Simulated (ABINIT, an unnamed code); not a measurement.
# Rb2Te (Fm-3m): G0W0 on several meshes in ABINIT, part 2 of 2

Aim: the GW shift of Rb2Te (Fm-3m) against the k mesh.

ABINIT 10.8.3; LDA and many-body steps on it, plane waves. Known limits of the many-body steps: not at the basis limit; no spin-orbit coupling; coarse k mesh.

So far. Step 4 (2×2×2): The gap on the mesh goes from 1.65 eV to 2.92 eV, a correction of +1.27 eV. Step 5 (Empty states on the mesh, 4×4×4 mesh, 182 bands): On this mesh the gap is 1.648 eV.

### Step 6. Screening, 4×4×4 mesh, 166 bands, screening to 114.3 eV

This step: RPA screening on LDA, plane waves, norm-conserving pseudopotentials.

File run.abi:

```
acell 3*1.0 Angstrom
rprim 
  -0.000000000000 4.281104429000 4.281104429000
  4.281104429000 -0.000000000000 4.281104429000
  4.281104429000 4.281104429000 -0.000000000000
ntypat 2
znucl 37 52
natom 3
typat 1 1 2
xred 
  0.250000000000 0.250000000000 0.250000000000
  0.750000000000 0.750000000000 0.750000000000
  0.000000000000 0.000000000000 0.000000000000
pp_dirpath "pseudos"
pseudos "Rb.upf, Te.upf"
ecut 39
ngkpt 4 4 4
nshiftk 1
shiftk 0 0 0
kptopt 1
chksymbreak 0
istwfk *1
occopt 1
irdwfk 1
optdriver 3
nband 166
ecuteps 4.2
inclvkb 2
awtr 1
symchi 1
indata_prefix "in"
outdata_prefix "out"
tmpdata_prefix "tmp"
```

On the command line:

```bash
OMP_NUM_THREADS=1 mpirun -n 4 abinit run.abi > log
```

Numbers of over 12 decimals in the logs are rounded to 6 here.

Output:

```text
.Version 10.8.3 of ABINIT. v10.8.2 released Aug 2026.

 Symmetries : space group Fm -3 m (#225); Bravais cF (face-center cubic)
[... echo of the input left out ...]
== DATASET  1 ==================================================================
-   mpi_nproc: 4, omp_nthreads: 1 (-1 if OMP is not activated)

--- !DatasetInfo
iteration_state: {dtset: 1, }
dimensions: {natom: 3, nkpt: 8, mband: 166, nsppol: 1, nspinor: 1, nspden: 1, mpw: 12392, }
cutoff_energies: {ecut:  39.0, pawecutdg:  -1.0, }
electrons: {nelect:   4.20000000E+01, charge:   0.00000000E+00, occopt:   1.00000000E+00, tsmear:   1.00000000E-02, }

 SCREENING: Calculation of the susceptibility and dielectric matrices

 Based on a program developped by R.W. Godby, V. Olevano, G. Onida, and L. Reining.
 Incorporated in ABINIT by V. Olevano, G.-M. Rignanese, and M. Torrent.
.Using double precision arithmetic ; gwpc =  8

[... cell and pseudopotentials left out ...]
--------------------------------------------------------------------------------

 ==== K-mesh for the wavefunctions ====
 Number of points in the irreducible wedge :     8
[... list of points left out ...]
 Together with 48 symmetry operations and time-reversal symmetry
 yields    64 points in the full Brillouin Zone.

 ==== Q-mesh for the screening function ====
 Number of points in the irreducible wedge :     8
[... list of points left out ...]
 Together with 48 symmetry operations and time-reversal symmetry
 yields    64 points in the full Brillouin Zone.

 setmesh: FFT mesh size selected  =    45x   45x   45
          total number of points  =        91125

 vcoul_init : cutoff-mode = AUXILIARY_FUNCTION
 q-points for optical limit:   1
     1)      0.000010    0.000020    0.000030

- screening: taking advantage of time-reversal symmetry
- Maximum band index for partially occupied states nbvw = 21
- Remaining bands to be divided among processors   nbcw = 145
- Number of bands treated by each node ~36

 Number of electrons calculated from density =   42.0000; Expected =   42.0000
 average of density, n =  0.039660
 r_s =    1.8191
 omega_plasma =   19.2103 [eV]

 calculating chi0 at frequencies [eV] :
  1    0.000000E+00    0.000000E+00
  2    0.000000E+00    1.921026E+01

--------------------------------------------------------------------------------
  q-point number  1        q = ( 0.000000, 0.000000, 0.000000) [r.l.u.]
--------------------------------------------------------------------------------
[... chi0 elements left out ...]
 For q-point:  0.000010 0.000020 0.000030
  dielectric constant =   3.3526
  dielectric constant without local fields =   4.3134

  Average fulfillment of the sum rule on Im[epsilon] for q-point    1 :     60.27  [%]
[... wings left out ...]
  q-point number  2        q = ( 0.250000, 0.000000, 0.000000) [r.l.u.]
--------------------------------------------------------------------------------
[... chi0 elements left out ...]
  Average fulfillment of the sum rule on Im[epsilon] for q-point    2 :     68.25  [%]

 [... 6 further q-points ...]
```

This step gave:

- ε∞ with local fields, on this mesh, along the program's q direction: 3.353
- the same without local fields: 4.313
- plasma frequency: 19.21 eV
- plane waves in the screening matrix: 411

### Step 7. 4×4×4

This step: G0W0 on LDA, plane waves, norm-conserving pseudopotentials.

run.abi, as its differences from that of step 6:

```diff
@@ -24,8 +24,17 @@
 irdwfk 1
-optdriver 3
+optdriver 4
 nband 166
+gwcalctyp 0
+ecutsigx 39
+symsigma 1
+nkptgw 2
+kptgw 
+  0.5000000000 0.5000000000 0.0000000000
+  0.0000000000 0.0000000000 0.0000000000
+bdgw 
+  20 23
+  19 24
 ecuteps 4.2
-inclvkb 2
-awtr 1
-symchi 1
+irdscr 1
+ppmodel 1
 indata_prefix "in"
```

Output:

```text
.Version 10.8.3 of ABINIT. v10.8.2 released Aug 2026.

 Symmetries : space group Fm -3 m (#225); Bravais cF (face-center cubic)
[... echo of the input left out ...]
== DATASET  1 ==================================================================
-   mpi_nproc: 4, omp_nthreads: 1 (-1 if OMP is not activated)

--- !DatasetInfo
iteration_state: {dtset: 1, }
dimensions: {natom: 3, nkpt: 8, mband: 166, nsppol: 1, nspinor: 1, nspden: 1, mpw: 12392, }
cutoff_energies: {ecut:  39.0, pawecutdg:  -1.0, }
electrons: {nelect:   4.20000000E+01, charge:   0.00000000E+00, occopt:   1.00000000E+00, tsmear:   1.00000000E-02, }

 SIGMA: Calculation of the GW corrections

 Based on a program developped by R.W. Godby, V. Olevano, G. Onida, and L. Reining.
 Incorporated in ABINIT by V. Olevano, G.-M. Rignanese, and M. Torrent.
.Using double precision arithmetic ; gwpc =  8

[... cell and pseudopotentials left out ...]
--------------------------------------------------------------------------------

 ==== K-mesh for the wavefunctions ====
 Number of points in the irreducible wedge :     8
[... list of points left out ...]
 Together with 48 symmetry operations and time-reversal symmetry
 yields    64 points in the full Brillouin Zone.

 ==== Q-mesh for screening function ====
 Number of points in the irreducible wedge :     8
[... list of points left out ...]
 Together with 48 symmetry operations and time-reversal symmetry
 yields    64 points in the full Brillouin Zone.

 vcoul_init : cutoff-mode = AUXILIARY_FUNCTION
 q-points for optical limit:   1
     1)      0.000010    0.000020    0.000030
 setmesh: FFT mesh size selected  =    72x   72x   72
          total number of points  =       373248

 Number of electrons calculated from density =   42.0000; Expected =   42.0000
[...]
number of omega for Sigma on real axis              0
 max omega for Sigma on real axis  [eV]           0.00
 zcut for avoiding poles [eV]                     0.10

 EPSILON^-1 parameters (SCR file):
 dimension of the eps^-1 matrix on file            411
 dimension of the eps^-1 matrix used               411
 number of plane-waves for wavefunctions         12339
 number of bands                                   166
 number of q-points in IBZ                           8
 number of frequencies                               2
 number of real frequencies                          1
 number of imag frequencies                          1

 matrix elements of self-energy operator (all in [eV])

 Perturbative Calculation

--- !SelfEnergy_ee
iteration_state: {dtset: 1, }
kpoint     : [   0.500,    0.500,    0.000, ]
spin       : 1
KS_gap     :    2.845
QP_gap     :    4.132
Delta_QP_KS:    1.288
data: !SigmaeeData |
     Band     E0 <VxcDFT>   SigX SigC(E0)      Z dSigC/dE  Sig(E)    E-E0       E
       20   0.338 -11.548 -13.852   1.295   0.788  -0.269 -12.343  -0.795  -0.457
       21   0.338 -11.548 -13.852   1.295   0.788  -0.269 -12.343  -0.795  -0.457
       22   3.183  -5.571  -2.259  -2.722   0.835  -0.198  -5.078   0.492   3.676
[...]
--- !SelfEnergy_ee
iteration_state: {dtset: 1, }
kpoint     : [   0.000,    0.000,    0.000, ]
spin       : 1
KS_gap     :    1.852
QP_gap     :    3.242
Delta_QP_KS:    1.390
data: !SigmaeeData |
     Band     E0 <VxcDFT>   SigX SigC(E0)      Z dSigC/dE  Sig(E)    E-E0       E
[...]
23   4.592  -7.496  -3.166  -3.069   0.823  -0.215  -6.458   1.038   5.630
       24   4.592  -7.496  -3.166  -3.069   0.823  -0.215  -6.458   1.038   5.630

== END DATASET(S) ==============================================================
================================================================================

 -outvars: echo values of variables after computation  --------
           etotal      0.0000000000E+00
            nband         166
             nkpt           8
          spgroup         225
 [... the other variables as echoed above ...]

 Calculation completed.
```

This step gave:

```
G0W0 gap on the points computed              : 3.049 eV
starting gap on the mesh                     : 1.648 eV
k of the valence top                         : 0.5, 0.5, 0
k of the conduction bottom                   : 0, 0, 0
Z at the valence top                         : 0.788
Z at the conduction bottom                   : 0.835
least direct G0W0 gap on the computed points : 3.242 eV
```

Against G0W0 in ABINIT (2×2×2 mesh, 166 bands, screening to 114.3 eV, Godby-Needs plasmon pole), the gap moves by +0.134 eV.

### Step 8. The runs together

| run | mesh | bands | screening cutoff (eV) | DFT gap (eV) | gap on the mesh (eV) | direct (eV) | ε∞ used |
| --- | --- | --- | --- | --- | --- | --- | --- |
| 2×2×2 | 2×2×2 | 166 | 114.3 | 1.648 | 2.915 | 3.118 | 4.57 |
| 4×4×4 | 4×4×4 | 166 | 114.3 | 1.648 | 3.049 | 3.242 | 3.35 |

### Step 9. What came out

```yaml
2x2x2: 2.915 eV
4x4x4: 3.049 eV
known_limits: not at the basis limit; no spin-orbit coupling; coarse k mesh
```

4×4×4: +0.134 eV against 2×2×2. Bands and cutoff are finite, so the gap is not at the basis limit. The miss can reach some tenths of an eV and take either sign; the mesh is an error of its own. In the G0W0 runs levels were corrected at 2 k points alone, so a gap called «on the mesh» is the least over those, and an edge elsewhere would be missed. The 2×2×2 mesh is coarse for this cell, which bears on the long-range parts of exchange and screening. The many-body steps are scalar-relativistic: spin-orbit coupling is not in them.

[Paths, hosts, dates, memory and timing lines, banners, echoed tables and standing remarks are left out of the program output.]

[Logs are printed without paths, hosts, clocks, repeated set-up lines and the standing remarks that a program may print on its own settings, such as how far it seeks lower states.]

[Runs of the session that timed out or met a known fault of the program may be left out.]

[Hosts, paths, dates, database ids (printed as entryN), source tags and the programs' standing remarks are cut or masked in the printed files.]

[G0W0 gaps are taken among the corrected bands and points alone; a level outside them can change the order at an edge.]

[Where the unnamed code stands beside ABINIT at settings called matched, ABINIT's density can come from a denser mesh and the files from another edition; pairs whose starting gaps differed by over 0.03 eV were left out, so agreement reads better than it is.]
